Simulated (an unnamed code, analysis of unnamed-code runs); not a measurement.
# Formation energy and levels of the vacancy V_Al in AlN (F-43m)

Aim: at which Fermi levels does V_Al in AlN (F-43m) change its charge? The model is a cell of 54 host atoms with 1 Al taken out.

Program: the unnamed code. Level of theory: place-levels on PBE runs: charge-transition levels and formation energies with image-charge correction and potential alignment at the atomic sites; PAW set soft_1. Results are calculated unless marked as measured.

### Step 1. The starting structure

The cell holds 53 atoms: 26 Al and 27 N. Cell: a = 9.339 Å, b = 9.339 Å, c = 9.339 Å, α = 60.0°, β = 60.0°, γ = 60.0°. It derives from AlN (space group F-43m). Nearest the centre at fractional (0.333, 0.667, 0.667): N30 at 1.91 Å, N18 at 1.91 Å, N35 at 1.91 Å, N34 at 1.91 Å, Al29 at 3.11 Å, Al25 at 3.11 Å, Al17 at 3.11 Å, Al21 at 3.11 Å.

Coordinates:

```xyz
53
Lattice="0.0000 6.6037 6.6037 6.6037 0.0000 6.6037 6.6037 6.6037 0.0000" Properties=species:S:1:pos:R:3 pbc="T T T"
Al    0.0000    0.0000    0.0000
N     1.1006    1.1006    1.1006
Al    2.2012    2.2012    0.0000
N     3.3019    3.3019    1.1006
Al    4.4025    4.4025    0.0000
N     5.5031    5.5031    1.1006
Al    2.2012    0.0000    2.2012
N     3.3019    1.1006    3.3019
Al    4.4025    2.2012    2.2012
N     5.5031    3.3019    3.3019
Al    6.6037    4.4025    2.2012
N     7.7044    5.5031    3.3019
Al    4.4025    0.0000    4.4025
N     5.5031    1.1006    5.5031
Al    6.6037    2.2012    4.4025
N     7.7044    3.3019    5.5031
Al    8.8050    4.4025    4.4025
N     9.9056    5.5031    5.5031
Al    0.0000    2.2012    2.2012
N     1.1006    3.3019    3.3019
Al    2.2012    4.4025    2.2012
N     3.3019    5.5031    3.3019
Al    4.4025    6.6037    2.2012
N     5.5031    7.7044    3.3019
Al    2.2012    2.2012    4.4025
N     3.3019    3.3019    5.5031
Al    4.4025    4.4025    4.4025
N     5.5031    5.5031    5.5031
Al    6.6037    6.6037    4.4025
N     7.7044    7.7044    5.5031
Al    4.4025    2.2012    6.6037
N     5.5031    3.3019    7.7044
Al    6.6037    4.4025    6.6037
N     7.7044    5.5031    7.7044
N     9.9056    7.7044    7.7044
Al    0.0000    4.4025    4.4025
N     1.1006    5.5031    5.5031
Al    2.2012    6.6037    4.4025
N     3.3019    7.7044    5.5031
Al    4.4025    8.8050    4.4025
N     5.5031    9.9056    5.5031
Al    2.2012    4.4025    6.6037
N     3.3019    5.5031    7.7044
Al    4.4025    6.6037    6.6037
N     5.5031    7.7044    7.7044
Al    6.6037    8.8050    6.6037
N     7.7044    9.9056    7.7044
Al    4.4025    4.4025    8.8050
N     5.5031    5.5031    9.9056
Al    6.6037    6.6037    8.8050
N     7.7044    7.7044    9.9056
Al    8.8050    8.8050    8.8050
N     9.9056    9.9056    9.9056
```

The host's dielectric constants go in as inputs: 4.64 for the electrons alone, 8.51 with the ions, computed on the host (DFPT, PBEsol, on the r2SCAN cell), and a cell off the functional's own equilibrium shifts the ionic part.

The cell's shortest repeat is 9.3 Å.

### Step 2. The runs of each charge state

A transition level is the Fermi level at which two charge states cost the same, so each charge needs its own total energy, at its own relaxed structure.

Random displacements of about 0.05 Å break the site symmetry at the start, so that the relaxation can reach a distorted minimum if there is one. Forces are taken at the zone centre alone. The cell holds 1 electron more than the neutral one, with a uniform background that keeps it neutral on the whole.

The sampling was tested on the host first: at the k-points planned (1x1x1 Gamma-centred) its energy lies 0.099 eV an atom from the dense-mesh value, so the final energies take a denser sampling.

One state's input; the others differ in charge, spin, start and seed, and in occupations where the table says so.

qm1.relax_smeared/input.yaml reads:

```yaml
crystal:
  lattice:
    - [0.0, 6.60374937, 6.60374937]
    - [6.60374937, 0.0, 6.60374937]
    - [6.60374937, 6.60374937, 0.0]
  atoms:
    - { symbol: Al, position: [0.0, 0.0, 0.0] }
    - { symbol: "N", position: [0.08333333, 0.08333333, 0.08333333] }
    - { symbol: Al, position: [0.0, 0.0, 0.33333333] }
    - { symbol: "N", position: [0.08333333, 0.08333333, 0.41666667] }
    - { symbol: Al, position: [0.0, 0.0, 0.66666667] }
    - { symbol: "N", position: [0.08333333, 0.08333333, 0.75] }
    - { symbol: Al, position: [0.0, 0.33333333, 0.0] }
    - { symbol: "N", position: [0.08333333, 0.41666667, 0.08333333] }
    - { symbol: Al, position: [0.0, 0.33333333, 0.33333333] }
    - { symbol: "N", position: [0.08333333, 0.41666667, 0.41666667] }
    - { symbol: Al, position: [0.0, 0.33333333, 0.66666667] }
    - { symbol: "N", position: [0.08333333, 0.41666667, 0.75] }
    - { symbol: Al, position: [0.0, 0.66666667, 0.0] }
    - { symbol: "N", position: [0.08333333, 0.75, 0.08333333] }
    - { symbol: Al, position: [0.0, 0.66666667, 0.33333333] }
    - { symbol: "N", position: [0.08333333, 0.75, 0.41666667] }
    - { symbol: Al, position: [0.0, 0.66666667, 0.66666667] }
    - { symbol: "N", position: [0.08333333, 0.75, 0.75] }
    - { symbol: Al, position: [0.33333333, 0.0, 0.0] }
    - { symbol: "N", position: [0.41666667, 0.08333333, 0.08333333] }
    - { symbol: Al, position: [0.33333333, 0.0, 0.33333333] }
    - { symbol: "N", position: [0.41666667, 0.08333333, 0.41666667] }
    - { symbol: Al, position: [0.33333333, 0.0, 0.66666667] }
    - { symbol: "N", position: [0.41666667, 0.08333333, 0.75] }
    - { symbol: Al, position: [0.33333333, 0.33333333, 0.0] }
    - { symbol: "N", position: [0.41666667, 0.41666667, 0.08333333] }
    - { symbol: Al, position: [0.33333333, 0.33333333, 0.33333333] }
    - { symbol: "N", position: [0.41666667, 0.41666667, 0.41666667] }
    - { symbol: Al, position: [0.33333333, 0.33333333, 0.66666667] }
    - { symbol: "N", position: [0.41666667, 0.41666667, 0.75] }
    - { symbol: Al, position: [0.33333333, 0.66666667, 0.0] }
    - { symbol: "N", position: [0.41666667, 0.75, 0.08333333] }
    - { symbol: Al, position: [0.33333333, 0.66666667, 0.33333333] }
    - { symbol: "N", position: [0.41666667, 0.75, 0.41666667] }
    - { symbol: "N", position: [0.41666667, 0.75, 0.75] }
    - { symbol: Al, position: [0.66666667, 0.0, 0.0] }
    - { symbol: "N", position: [0.75, 0.08333333, 0.08333333] }
    - { symbol: Al, position: [0.66666667, 0.0, 0.33333333] }
    - { symbol: "N", position: [0.75, 0.08333333, 0.41666667] }
    - { symbol: Al, position: [0.66666667, 0.0, 0.66666667] }
    - { symbol: "N", position: [0.75, 0.08333333, 0.75] }
    - { symbol: Al, position: [0.66666667, 0.33333333, 0.0] }
    - { symbol: "N", position: [0.75, 0.41666667, 0.08333333] }
    - { symbol: Al, position: [0.66666667, 0.33333333, 0.33333333] }
    - { symbol: "N", position: [0.75, 0.41666667, 0.41666667] }
    - { symbol: Al, position: [0.66666667, 0.33333333, 0.66666667] }
    - { symbol: "N", position: [0.75, 0.41666667, 0.75] }
    - { symbol: Al, position: [0.66666667, 0.66666667, 0.0] }
    - { symbol: "N", position: [0.75, 0.75, 0.08333333] }
    - { symbol: Al, position: [0.66666667, 0.66666667, 0.33333333] }
    - { symbol: "N", position: [0.75, 0.75, 0.41666667] }
    - { symbol: Al, position: [0.66666667, 0.66666667, 0.66666667] }
    - { symbol: "N", position: [0.75, 0.75, 0.75] }
  host:
    repeats: [3, 3, 3]
    atoms:
      - { symbol: Al, position: [0.0, 0.0, 0.0] }
      - { symbol: "N", position: [0.25, 0.25, 0.25] }
total_charge: -1
basis:
  ecutwfc: 420
  xc_grid: 2
hamiltonian:
  xc: pbe
  pseudopotentials: { kind: paw, paw: { folder: soft_1 } }
kpoints:
  mp_grid: { grid: [1, 1, 1] }
scf:
  occupations: { method: fermi_dirac, width: 0.01 }
  max_iter: 80
output:
  forces: true
  charged_corrections:
    epsilon: 4.64
    static_epsilon: 8.51
    defect_position: [0.333333, 0.666667, 0.666667]
relax:
  f_tol: 0.01
  max_steps: 80
  random_displacement: { amplitude: 0.05, seed: 6626 }
checkpoint:
  write: "../qm1.relax_smeared.run"
  compress: false
  write_wavefunctions: true
  write_every: 100000
```

Command:

```console
> dft run input.yaml --threads 4 --pin off --max-ram 7536MiB --backend cpu --events-out ev --progress --plain --runs-dir out
```

Defect states can disperse in a cell of this size, so the energy is taken again at a 2×2×2 shifted mesh, on the relaxed structure.

The run of this state that the levels use, under PBE:

qm1.point/input.yaml reads:

```yaml
crystal:
  checkpoint: "../qm1.relax_smeared.run"
  host: checkpoint
total_charge: -1
basis:
  ecutwfc: 420
  xc_grid: 2
hamiltonian:
  xc: pbe
  pseudopotentials: { kind: paw, paw: { folder: soft_1 } }
kpoints:
  mp_grid: { grid: [2, 2, 2], shift: [0.5, 0.5, 0.5] }
scf:
  occupations: { method: fermi_dirac, width: 0.01 }
  max_iter: 80
output:
  forces: true
  eigenvalues: true
  charged_corrections:
    epsilon: 4.64
    static_epsilon: 8.51
    defect_position: [0.333333, 0.666667, 0.666667]
  eigenstates: { localisation: true }
  populations: true
  band_densities: [{ bands: [v1, v1] }, { bands: [c1, c1] }]
  write_density: true
  write_potential: true
  volumetric_format: npy
  elf: true
checkpoint:
  read: "../qm1.relax_smeared.run"
  write: "../qm1.point.run"
  compress: false
  write_wavefunctions: false
  write_every: 100000
```

Relaxations under PBE at the zone centre alone; times on 4 threads of Arm Neoverse V2, shared host:

| charge | moment (μB) | occupations | outcome | steps | largest displacement against the far atoms (Å) | time |
| --- | --- | --- | --- | --- | --- | --- |
| −1 | 0 | fermi-dirac | converged | 5 | 0.23 | 17 s |
| −1 | 2 | fermi-dirac | converged | 7 | 0.23 | 43 s |
| 0 | 1 | fermi-dirac | converged | 7 | 0.29 | 31 s |
| 0 | 3 | fermi-dirac | converged | 5 | 0.25 | 20 s |

Single points under PBE at a 2×2×2 shifted mesh; times on 4 threads of Arm Neoverse V2, shared host:

```csv
charge,moment (μB),occupations,outcome,time
−1,0,fermi-dirac,converged,26 s
−1,2,fermi-dirac,converged,55 s
0,1,fermi-dirac,converged,55 s
0,3,fermi-dirac,converged,56 s
```

Distances (Å) from the ideal centre to the nearest atoms after relaxation with PBE:

| charge | moment (μB) | 1. | 2. | 3. | 4. | 5. | 6. |
| --- | --- | --- | --- | --- | --- | --- | --- |
| −1 | 0 | N 2.14 | N 2.14 | N 2.14 | N 2.14 | Al 3.10 | Al 3.10 |
| −1 | 2 | N 2.13 | N 2.13 | N 2.13 | N 2.14 | Al 3.10 | Al 3.10 |
| 0 | 1 | N 2.14 | N 2.15 | N 2.15 | N 2.19 | Al 3.12 | Al 3.12 |
| 0 | 3 | N 2.15 | N 2.15 | N 2.15 | N 2.16 | Al 3.12 | Al 3.12 |

### Step 3. place-levels, PBE

A charged cell interacts with its images and the background, and its potential has another zero than the host's. place-levels removes the first by a point-charge model, screened by the static dielectric constant since the ions have relaxed around the charge, and the second by comparing potentials at atoms far from the defect.

The host is a run of the defect-free crystal in the same cutoffs, grids and k-points, so that basis and sampling errors cancel in part in the differences. Its band edges come from a run of the primitive cell that searches the zone for them. Chemical potentials are energies per atom of Al (fcc), run with the same functional and cutoff.

levels.point.yaml reads:

```yaml
host:
  run: host.point.run
  levels_from: { run: edges.point.run }
states: [qm1.point.run, qm1_M2.point.run, q0_M1.point.run, q0_M3.point.run]
geometry_from:
  qm1.point.run: qm1.relax_smeared.run
  qm1_M2.point.run: qm1_M2.relax_smeared.run
  q0_M1.point.run: q0_M1.relax_smeared.run
  q0_M3.point.run: q0_M3.relax_smeared.run
chemical_potentials:
  Al:
    energy: -537.508808
    dataset: <sha256 of the dataset>
epsilon: 4.64
static_epsilon: 8.51
vertical:
  - { from: qm1.point.run, to: qm1.point_neutral.run }
  - { from: qm1_M2.point.run, to: qm1_M2.point_neutral.run }
```

Command:

```console
> dft place-levels levels.point.yaml -- --threads 4 --pin off --max-ram 7536MiB
```

Numbers of over 12 decimals in the logs are rounded to 6 here.

What it wrote:

```text
[... repeated set-up lines and file paths are left out, and long positions are rounded to six places ...]
(0/-1) 1.175 eV above the valence edge, 2.136 eV under the conduction edge
formation energy of charge 0: +8.928 eV with the Fermi level at the valence edge
formation energy of charge -1: +10.103 eV with the Fermi level at the valence edge
vertical -1 to 0: no energy, since no alignment is typed
  the change from vertical[0].from (qm1.point.run) to vertical[0].to (qm1.point_neutral.run): by its potential at epsilon 4.64 it stands at 0.408 0.741 0.741, with an rms radius of about 1.6 Å (1.0 1.0 1.0 Å across the planes of the cell's vectors); [...]
vertical -1 to 0: no energy, since no alignment is typed
  the change from vertical[1].from (qm1_M2.point.run) to vertical[1].to (qm1_M2.point_neutral.run): by its potential at epsilon 4.64 it stands at 0.415 0.748 0.747, with an rms radius of about 1.8 Å (1.0 1.0 1.0 Å across the planes of the cell's vectors); [...]
  edges by pbe of host.levels_from (edges.point.run), its mesh sampled to repeats of 34.24 Å (the valence edge +0.036 eV and the conduction edge -0.398 eV from those of the host's own run), gap 3.311 eV; the host is sampled to repeats of 18.68 Å
  the defect's cells are sampled to repeats of 18.68 Å, like sampling
  charge 0: +0.000 eV for its dipole among its images, +0.000 omitted
  charge -1: -24399.5212 eV with its correction of +0.633 eV, at epsilon 8.51, aligned at sites: -0.3394 eV, mean over 19 atomic sites at or beyond 4.67 Å from the defect at [0.3333, 0.6667, 0.6667], with +0.000000 for the charge's moments and without [...]
  charge 0: states[2] (q0_M1.point.run) stands 0.078 eV higher, with a moment of 1.00 μB against 3.00
  charge -1: states[0] (qm1.point.run) stands 0.415 eV higher, with a moment of 0.00 μB against 2.00
  states[0] (qm1.point.run): levels filled in part (TS 0.021 eV): its energy is of no whole electron's
  of states[1] (qm1_M2.point.run): its alignment with the host at atomic sites is doubtful: the mean over the far sites moves by +0.1345 eV from their farther parts to their nearer, more than 0.05 eV. [...]
  of states[0] (qm1.point.run): its alignment with the host at atomic sites is doubtful: the mean over the far sites moves by +0.1178 eV from their farther parts to their nearer, more than 0.05 eV. [...]
  vertical[0].from (qm1.point.run): levels filled in part (TS 0.021 eV): its energy is of no whole electron's
  of vertical[1].to (qm1_M2.point_neutral.run): it set out from the moments of a save, which an earlier run chose (saved_moments_taken); seeded_moment_not_kept
```

Elapsed: 0.36 s, on 4 threads of Arm Neoverse V2, shared host.

Levels between the charges placed, in eV above the valence top:

```
     gap (eV)  (0/−1)
PBE      3.31    1.18
```

Corrections by state:

```csv
charge,moment (μB),image terms and alignment (eV),band filling (eV),ε used,"over the lowest of its charge, as the program ranks them, band filling apart (eV)"
0,3.0,0.000,-,-,0.000
−1,2.0,0.633,-,8.51,0.000
0,1.0,0.000,-,-,0.078
−1,0.0,0.646,-,8.51,0.415
```

The charged structures listed were also run neutral, and place-levels reads from each pair, by the potential or the spins, how wide the charge is by which they differ; that can be the carrier of either run.

```
charge  rms radius (Å)  spread where it is widest against the cell (Å)  wide from (Å)  reading
    −1             1.8                                            1.01           1.32   narrow
```

The neutral runs of these pairs need not share the spin of the lowest neutral state, and very wide values only mean spread over the cell.

From the program's caveats on the states, each cut to its opening words:

- charge −1 (2 μB): its alignment with the host at atomic sites is doubtful: the mean over the far sites moves by +0.1345 eV from their farther parts to their nearer, more than [...]
- charge −1: its alignment with the host at atomic sites is doubtful: the mean over the far sites moves by +0.1178 eV from their farther parts to their nearer, more than [...]

The host's formation energy from the elements is -1.346 eV per atom; it sets how far the chemical potentials can move.

Limit set by the element alone; other compounds of these elements are not counted. Chemical potentials from the elements' reference states: Al 0.00 eV, N -2.69 eV. Formation energies (Al-rich), with the Fermi level at the valence top and at the conduction bottom (gap 3.31 eV):

| charge | at valence top (eV) | at conduction bottom (eV) | correction included (eV) |
| --- | --- | --- | --- |
| 0 | 8.93 | 8.93 | 0.00 |
| −1 | 10.10 | 6.79 | 0.63 |

```tsv
Fermi level (eV)	lowest formation energy (eV)
0.00	8.93
0.30	8.93
0.60	8.93
0.90	8.93
1.20	8.90
1.50	8.60
1.81	8.30
2.11	8.00
2.41	7.69
2.71	7.39
3.01	7.09
3.31	6.79
```

Limit set by the element alone; other compounds of these elements are not counted. Chemical potentials from the elements' reference states: N 0.00 eV, Al -2.69 eV. Formation energies (N-rich), with the Fermi level at the valence top and at the conduction bottom (gap 3.31 eV):

```
charge  at valence top (eV)  at conduction bottom (eV)  correction included (eV)
     0                 6.24                       6.24                      0.00
    −1                 7.41                       4.10                      0.63
```

(Fermi level (eV), lowest formation energy (eV)): (0.00, 6.24), (0.30, 6.24), (0.60, 6.24), (0.90, 6.24), (1.20, 6.21), (1.50, 5.91), (1.81, 5.60), (2.11, 5.30), (2.41, 5.00), (2.71, 4.70), (3.01, 4.40), (3.31, 4.10)

### Step 4. Summary of results

* gap of the host: 3.31 eV (PBE)
* level (0/minus 1): 1.18 eV above the valence top
* lowest of the charges placed, just above the valence top (0.02 eV): 0
* lowest of the charges placed, just below the conduction bottom (0.02 eV): −1
* lowest formation energy at mid-gap of the charges run, Al-rich: 8.45 eV
* lowest formation energy at mid-gap of the charges run, N-rich: 5.76 eV

In words: Of the charges placed (−1 and 0), the lowest changes at 1.18 eV (0/−1) above the valence top, in a gap of 3.31 eV. Charges above 0 and below −1 were not placed, so these runs say nothing of levels that involve them. States placed: 0 at 3 μB and 1 μB; −1 at 2 μB and 0 μB. Other spin states or structures, where not listed, weren't placed. The program doubts the alignment of potentials for at least one state, a sign that the cell is small. What this leaves open: PBE makes the gap too small and tends to spread out bound carriers; where a gas molecule sets a chemical potential or the host's formation energy, its binding is uncorrected; force components of up to 0.15 eV/Å remain in a run at the final settings.

[Logs are printed without paths, hosts, clocks, repeated set-up lines and the standing remarks that a program may print on its own settings, such as how far it seeks lower states.]

[Hosts, paths, dates, database ids (printed as entryN), source tags and the programs' standing remarks are cut or masked in the printed files.]

[Where a table of states has a column of steps, it counts the stored structures, which are thinned; the runs took as many ionic steps or more.]

[A defect's name tells the site on which it was built; relaxed atoms can leave that site.]

[For some hosts the program warned that the k-mesh of the response run may be too coarse for force constants and the static dielectric constant; such warnings are not shown here.]
